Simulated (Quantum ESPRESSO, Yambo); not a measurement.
# Bulk plasmon energy and loss-function weight of cubic SiC from valence density and dielectric constant

## Problem

A fast electron crossing a thin foil of silicon carbide loses energy mainly by exciting the collective oscillation of the valence electrons. Anyone who reads an electron energy-loss spectrum, or needs the inelastic scattering of electrons in the material, wants to know where this loss lies and how strong it is. The crystal considered here is the cubic, zinc-blende form. Its ions are held still, so ε∞ contains the electronic polarisation only.

| quantity | symbol | value | unit | origin |
| --- | --- | --- | --- | --- |
| volume of the cell | V | 20.69 | Å³ | from the cell |
| valence electrons in the cell: 1 Si × 4 + 1 C × 4 | N | 8 | – | counted from the periodic table |
| origin of the cell | cell | measured (diffraction) | – | structure |
| k-point mesh of the calculation | k | 8×8×8 | – | setting of the run |
| static dielectric constant, RPA with local fields, on the mesh of the run | ε_∞ | 6.806 | – | computed [1] |
| the same without local fields | ε_IP | 7.297 | – | computed [1] |
| least gap on the mesh | E_g | 1.361 | eV | computed [2] |
| highest computed band above the valence top | E_top | 40.4 | eV | computed [2] |
| broadening | η | 0.2 | eV | setting of the run |
| width of the computed loss peak at six tenths of its height | w | 4.4 | eV | computed [1] |

[1] Computed: Yambo 5.3.0, RPA response with local fields on PBE, plane waves, norm-conserving pseudopotentials.

[2] Computed: Quantum ESPRESSO 7.5, DFT, PBE, plane waves, norm-conserving pseudopotentials.

Constants: ħ^2/2m_0 = 3.81 eV Å²; e^2/4πε_0 = 14.4 eV Å; a_B = 0.52918 Å; hc = 1239.8 eV nm.

1. Find the valence-electron density and the plasmon energy that these electrons would have if they were free.
2. Bind the electrons by a single resonance fixed by ε∞, and find the new plasmon energy.
3. Derive two sum rules for the loss function L = −Im(1/ε). What weight and what mean energy do they prescribe, and how high is a single peak of the tabulated width?
4. Compare the results with a computed loss function. Can an error in ε∞ account for the difference in plasmon energy?

## Free valence electrons

A free electron in a long-wave field of frequency ω obeys Newton's law without a restoring force. Summing the dipoles of n electrons per volume gives

ε = 1 − ω_p²/ω²

(ħω_p)² = 8πn (e²/4πε₀)(ħ²/2m₀)

A longitudinal oscillation sustains itself where ε = 0, and there L has its peak. The approximation is that the crystal potential is ignored and the cores are rigid.

n = N/V = 8 / 20.69 Å³ = 0.3867 Å⁻³

ħω_p = √(8π × 0.3867 Å⁻³ × 14.4 eV Å × 3.81 eV Å²) = √(9.719 × 14.4 × 3.81) eV = 23.09 eV

The units under the root combine to eV², as they must. The corresponding density parameter is

r_s = [3/(4πn)]^(1/3)/a_B = 0.6174^(1/3) Å / 0.52918 Å = 1.61

which describes an electron gas somewhat denser than that of the simple metals.

## Electrons bound by one resonance

In a semiconductor the electrons resist displacement. Let all of them share one resonance energy E_P, without damping:

ε(E) = 1 + (ħω_p)²/(E_P² − E²)

At E = 0 this must equal ε∞, which fixes the resonance:

E_P = ħω_p/√(ε∞ − 1) = 23.09 eV / √(6.806 − 1) = 9.583 eV

This is an average over all valence transitions and lies far above the least gap, which is indirect and so takes no part in the long-wave polarisation while the ions are still. The zero of ε follows:

E_pl = √[(ħω_p)² + E_P²] = √(23.09² + 9.583²) eV = 25.00 eV

Eliminating E_P gives the equivalent form

E_pl = ħω_p/√(1 − 1/ε∞)

which returns to the free-electron value as ε∞ grows without limit. Light of this energy has the vacuum wavelength

λ = hc/E_pl = 1239.8 eV nm / 25.00 eV = 49.6 nm

in the extreme ultraviolet.

## Weight of the loss function

Causality ties the real part of 1/ε to L:

Re[1/ε(E)] − 1 = −(2/π) P∫ E′L(E′)/(E′² − E²) dE′

where P denotes the principal value and the integral runs from zero to infinity. At E = 0 the left side is 1/ε∞ − 1. At energies high above all valence transitions the electrons respond as free ones, and the left side tends to (ħω_p)²/E². Hence

∫ L dE/E = (π/2)(1 − 1/ε∞)

∫ E L dE = (π/2)(ħω_p)²

The first rule gives

∫ L dE/E = (π/2)(1 − 1/6.806) = 1.34

The ratio of the second integral to the first is the mean of E², taken with the weight L/E, and it equals E_pl². The single resonance was not needed for this. Within the separation of valence from core electrons, 25.00 eV is the root-mean-square loss energy whatever the shape of the spectrum. Only its identification with the maximum depends on the one-oscillator model.

If one narrow peak at E_pl carries everything, its area is

∫ L dE = (π/2)(ħω_p)²/E_pl = (π/2) × 23.09² eV² / 25.00 eV = 33.5 eV

A Lorentzian falls to six tenths of its height at √(2/3) of its half-width at half maximum. With the full width w = 4.4 eV at that level, its height is

L_max = 2 × 33.5 eV × √(2/3) / (π × 4.4 eV) = 4.0

| step | symbol | value | unit |
| --- | --- | --- | --- |
| valence-electron density | n | 0.3867 | 1/Å³ |
| free-electron plasma energy | ħω_p | 23.09 | eV |
| density parameter | r_s | 1.61 | – |
| oscillator energy | E_P | 9.583 | eV |
| plasmon energy, bound oscillator | E_pl | 25.00 | eV |
| static sum rule | ∫LdE/E | 1.34 | – |
| area of a single loss peak | ∫LdE | 33.5 | eV |
| height of a Lorentzian of that area whose full width at six tenths is w | L_max | 4.0 | – |
| wavelength of light at the plasmon energy | λ | 49.6 | nm |

## The computed loss peak

The reference is a calculation in the random-phase approximation with local fields, built on PBE states. Its peak energy and height are read after Gaussian smoothing.

| quantity | estimate | reference | unit | estimate less reference |
| --- | --- | --- | --- | --- |
| plasmon energy, bound oscillator, against the maximum of the smoothed RPA loss function | 25.00 | 21.5 (a) | eV | +3.50 (+16.3 %) |
| free-electron value, same reference | 23.09 | 21.5 (a) | eV | +1.6 (+7.4 %) |
| static sum rule, against the integral of the computed curve up to 30 eV | 1.34 | 1.21 (a) | – | +0.130 (+10.7 %) |
| peak height, against the smoothed maximum | 4.0 | 3.8 (a) | – | +0.20 (+5.3 %) |

(a) Full calculation, as in [1].

The bound oscillator lies 3.5 eV above the computed maximum. A broad peak fixes its maximum only to a fraction of its width, but this difference is too large for that alone.

An error in ε∞ cannot account for it. Even an infinite ε∞ would lower the estimate only to 23.09 eV, still above the computed 21.5 eV.

The sum rules point to the shape of the spectrum. A maximum below the root-mean-square energy requires weight on the high side. The computed curve up to 30 eV holds 1.21 of the prescribed 1.34. Both numbers come from the same dielectric function, so the shortfall is no test of the rule: it shows that about a tenth of the static weight lies higher. Because energies enter the mean squared, this tenth counts for more than its share. If all the rest lay at 21.5 eV, the root-mean-square energy would be between 22 and 23 eV with the tenth at 30 eV, and about 24 eV with it at 40 eV. To reach 25.00 eV the tenth would have to lie at roughly 46 eV. The computed curve need not reach that mean, because a finite set of bands leaves out part of the integral of E L.

In terms of ε, the argument is that transitions from the lower valence bands and into high conduction bands have resonances above the plasmon. At the plasmon energy they still polarise in phase with the field and act as a background ε above one, which lowers the zero. The bands of the calculation end 40.4 eV above the valence top; transitions into still higher bands would add to this background and lower the computed peak further, so their absence does not explain the difference. The free-electron value comes closer to the computed peak because it omits both this background and the binding, two errors of opposite sign.

The agreement in height is a limited test, since the width was taken from the computed peak and a Lorentzian shape was assumed.

For cubic SiC, then, the density and ε∞ fix the static weight of the loss at 1.34 and its root-mean-square energy at 25.00 eV through the sum rules. Taken as the position of the maximum, that energy is about 16 % above the computed one. The model becomes poorer still where shallow core or d levels respond near the plasmon, and it does not describe the shift of the peak at shorter wavelengths.

## A neighbouring quantity

The same dielectric function gives the surface plasmon at a flat boundary with vacuum, where ε equals minus one instead of zero. This condition is met at a lower energy, so a comparison there would test whether one resonance describes the rise of ε towards the bulk plasmon.

Wall times in the study that this comes from, which may hold more runs than are used here (PBE, SiC, 2 atoms, k-mesh 8×8×8, cutoff 74 Ry), all on 8 MPI ranks of Arm Neoverse V1, shared host:

| program | run | bands | wall time |
| --- | --- | --- | --- |
| Quantum ESPRESSO's pw.x | SCF | – | 2 s |
| Quantum ESPRESSO's pw.x | states at fixed density | 23 | 7.9 s |

Each time is that of one step. Some steps read the files of earlier runs, which need not all be listed here.

[Starting structures of one or more of these runs were taken from the Crystallography Open Database.]
